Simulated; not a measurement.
# Phonon-limited basal-plane resistivity and current spin polarisation of hcp cobalt at 300 K in the two-current model

## Problem

Cobalt supplies spin-polarised current in magnetic sensors and memory elements. A designer needs to know how well the metal conducts at room temperature and which spin carries the current. The two answers are linked, because electrons of the two spins meet different Fermi surfaces and scatter from phonons at different rates.

Consider a perfect crystal of hexagonal close-packed cobalt at 300 K, with the current in the basal plane. Phonons are the only scatterers, and spin-orbit coupling and magnons are left out. The electronic and phonon inputs are computed values.

| quantity | symbol | value | unit | origin |
| --- | --- | --- | --- | --- |
| transport coupling constant of the majority spin in the basal plane | λ_tr^maj | 0.06451 | – | computed [1] |
| Drude plasma energy of the majority spin in the basal plane | ħω_p^maj | 5.049 | eV | computed [1] |
| density of states of the majority spin, per cell | N^maj | 0.3092 | states/eV | computed [1] |
| root-mean-square phonon energy of its transport Eliashberg function | ħω_2^maj | 25.1 | meV | computed [1] |
| transport coupling constant of the minority spin in the basal plane | λ_tr^min | 0.6035 | – | computed [1] |
| Drude plasma energy of the minority spin in the basal plane | ħω_p^min | 3.414 | eV | computed [1] |
| density of states of the minority spin, per cell | N^min | 1.412 | states/eV | computed [1] |
| root-mean-square phonon energy of its transport Eliashberg function | ħω_2^min | 25.9 | meV | computed [1] |
| temperature | T | 300 | K | chosen condition |
| meshes of the full calculation: k mesh of the density; phonon wavevectors solved; fine mesh of the Fermi-surface sums (the scattering mesh) | meshes | 24×24×12; 6×6×3; 36×36×20 | – | computed [1] |
| mean resistivity at 300 K on a scattering mesh of half the divisions, relative to the full mesh (a gauge of the mesh error) | δ_mesh | 0.41 | % | computed [1] |
| volume per atom of the cell used | V_calc | 10.87 | Å³ | computed [1] |
| volume per atom of the measured cell | V_exp | 11.08 | Å³ | cell of a diffraction study, from a crystallographic database (temperature not stated) |
| size of the change of λ_tr between the two finest scattering meshes | δλ_tr | 2.0 | % | computed [1] |

[1] Computed: unnamed code, DFT PBE, scalar-relativistic, plane waves, PAW; PAW set soft_1.

Constants: k_B = 8.6173×10⁻⁵ eV/K; ε_0 = 8.8542×10⁻¹² F/m; ħ = 6.5821×10⁻¹⁶ eV s.

1. Find the scattering rate and the resistivity of each spin channel.
2. Find the resistivity of the crystal and the spin polarisation β of the current.
3. Compare β with the spin polarisation of the density of states at the Fermi level, and explain the relation between them.
4. Find the resistivity that the same phonon scattering would give if spin flips mixed the two currents completely.
5. Judge the estimate against a full solution of the Boltzmann equation, and say what it means for real cobalt.

## Solution

### One Boltzmann equation per spin

Without spin-orbit coupling and magnons, a phonon cannot flip a spin, so each spin has its own Boltzmann equation. Its conductivity has the Drude form

σ = ε₀ω_p²τ, with ω_p² = (e²/ε₀V) Σ v_x² δ(ε − E_F).

The sum runs over the states of one spin in the volume V, and v_x is the velocity along the current. This Fermi-surface average replaces the ne²/m of free electrons.

The first approximation is Ziman's: the field is taken to shift the Fermi surface rigidly. The lowest-order variational solution is then

1/τ = (4πk_BT/ħ) ∫ (dω/ω) α²F_tr(ω) [(x/2)/sinh(x/2)]², x = ħω/k_BT.

The second approximation is an expansion for phonon energies that are not large against k_BT:

[(x/2)/sinh(x/2)]² = 1 − x²/12 + x⁴/240 − …

Keeping two terms, with λ_tr = 2∫(dω/ω) α²F_tr and ω₂² the mean of ω² under the weight α²F_tr/ω, gives

ħ/τ = 2πλ_tr k_BT [1 − (ħω₂)²/12(k_BT)²]

ρ = 1/(ε₀ω_p²τ) = ħ(ħ/τ)/[ε₀(ħω_p)²].

With ħ in eV s and the energies in eV, the last expression has the unit s m/F, which is Ω m; 1 Ω m is 10⁸ µΩ cm.

### Two very unequal channels

The thermal energy is

k_BT = 8.6173×10⁻⁵ eV/K × 300 K × 10³ meV/eV = 25.85 meV.

For the majority spin:

ħ/τ^maj = 2π × 0.06451 × 25.85 meV × [1 − (25.1/25.85)²/12] = 9.655 meV

ρ^maj = 6.5821×10⁻¹⁶ × 9.655×10⁻³ / (8.8542×10⁻¹² × 5.049²) × 10⁸ = 2.816 µΩ cm.

For the minority spin:

ħ/τ^min = 2π × 0.6035 × 25.85 meV × [1 − (25.9/25.85)²/12] = 89.82 meV

ρ^min = 6.5821×10⁻¹⁶ × 89.82×10⁻³ / (8.8542×10⁻¹² × 3.414²) × 10⁸ = 57.29 µΩ cm.

The minority resistivity is about twenty times the majority one. A factor of about nine comes from the scattering rate and a factor of about two from the squared plasma energy.

### The currents in parallel

The conductivities add, so

ρ = ρ^maj ρ^min/(ρ^maj + ρ^min) = 2.816 × 57.29/(2.816 + 57.29) = 2.684 µΩ cm

β = (ρ^min − ρ^maj)/(ρ^min + ρ^maj) = (57.29 − 2.816)/(57.29 + 2.816) = 0.906.

The majority spin carries the fraction ρ/ρ^maj = 0.953 of the current. The same fraction is the sensitivity of ρ to ρ^maj: a ten per cent error in λ_tr^maj moves ρ by nearly ten per cent, while the same error in λ_tr^min moves it by about half a per cent. Either error changes β by only about 0.01.

### Many minority states, little minority current

The density of states has the polarisation

P_N = (N^maj − N^min)/(N^maj + N^min) = (0.3092 − 1.412)/(0.3092 + 1.412) = −0.641.

Its sign is opposite to that of β. The minority d bands cross the Fermi level and supply many states, but these are slow and offer many final states for scattering. The majority d bands are filled, which leaves fewer, faster electrons with longer lifetimes. The density of states counts every state equally, whereas the current weights each by v_x²τ.

### If spin flips mixed the currents

Very frequent spin flips would force both Fermi surfaces to share one displacement. The current of each spin would then be proportional to its ω_p², and its dissipation to ω_p²/τ. Dividing the total dissipation by the square of the total current gives

ρ_mix = Σ(ω_p²/τ) / [ε₀(Σω_p²)²]

ρ_mix = 6.5821×10⁻¹⁶ × (9.655 × 5.049² + 89.82 × 3.414²) × 10⁻³ / [8.8542×10⁻¹² × (5.049² + 3.414²)²] × 10⁸ = 6.966 µΩ cm.

This is 2.6 times the parallel value, before any resistance from the spin-flip events themselves. The current would divide roughly two to one in favour of the majority spin, so its polarisation would keep its sign but be much weaker.

### The rigid shift and the missing magnons

| quantity | this estimate | held against | unit | estimate less reference |
| --- | --- | --- | --- | --- |
| resistivity at 300 K in the basal plane | 2.684 | 2.446 (a) | µΩ cm | +0.24 (+9.7 %) |

(a) Full calculation, as in [1].

The reference is a computed value from the same electronic structure and phonons, with the Boltzmann equation solved fully for each spin. The estimate is 9.7 % too high, and the variational principle accounts for the direction: a rigid shift is a trial solution, and a trial solution can only overestimate the resistivity of a channel. The full solution lets long-lived parts of the Fermi surface carry more of the current.

Nearly all of the miss arises in the majority channel: in the full solution, as in the estimate, the minority spin carries only a few per cent of the current. The truncated expansion is no help, since its next term would raise the estimate by about half a per cent.

The scattering mesh is a smaller concern. Halving its divisions changes the mean resistivity by 0.41 %, and λ_tr changes by 2.0 % between the two finest meshes. A stricter test passes the resistivity at 300 K but still marks the coupling as not converged, so the last digits of the estimate are not firm. Refining the scattering mesh does not test the phonons themselves, which are interpolated between the 6×6×3 wavevectors solved. The estimate and the reference share them, so an error there would not show in the table above.

For real cobalt, the volume is a further source of error. The computed cell is about 2 % smaller than the measured one. With a typical Grüneisen parameter of about 2, its phonons are some 4 % too stiff, and since the coupling varies roughly as 1/ω², it comes out perhaps 8 % too low. Through the phonon energies alone, the resistivity would then be too low by a similar amount. The volume also changes the electron–phonon matrix elements, the density of states and the plasma energy, however. Those changes are not estimated here, so the 8 % is not a net correction.

Magnons could matter more than the rigid shift or the volume. They mix the two currents, which moves the resistivity from the parallel value towards the much larger ρ_mix, and they add resistance of their own. At 300 K, far below the Curie temperature, the average moment is still close to its full value, but that does not make the scattering by magnons weak. Complete mixing alone would multiply the estimate by 2.6, so the error from leaving magnons out may be far larger than ten per cent.

The two-current result therefore reproduces the full phonon-limited solution for the computed cell to about ten per cent. It is not an estimate of the total resistivity of the metal, which should be higher. How much higher stays open, because no magnon scattering is calculated and no measured resistivity is compared here. Within the model the majority spin carries nearly all of the current; mixing by magnons would make β smaller than the value found here.

Measured cost of this study's runs, whether or not they are used above (PBE, spin-polarised, Co, 2 atoms, cutoff 420 eV), all on 1 × NVIDIA GB200 (shared by up to 2 runs) with 16 threads of Arm Neoverse V2, shared host:

| run | k-mesh | q-mesh | dense mesh | runs | wall time |
| --- | --- | --- | --- | --- | --- |
| cell relaxation | 15×15×8 | – | – | 2 | 4.5 to 5.4 s each |
| DFPT phonons and electron-phonon coupling | 24×24×12 | 6×6×3 | 36×36×20 | 1 | 7.9 min |

[Starting structures of one or more of these runs were taken from the Crystallography Open Database.]
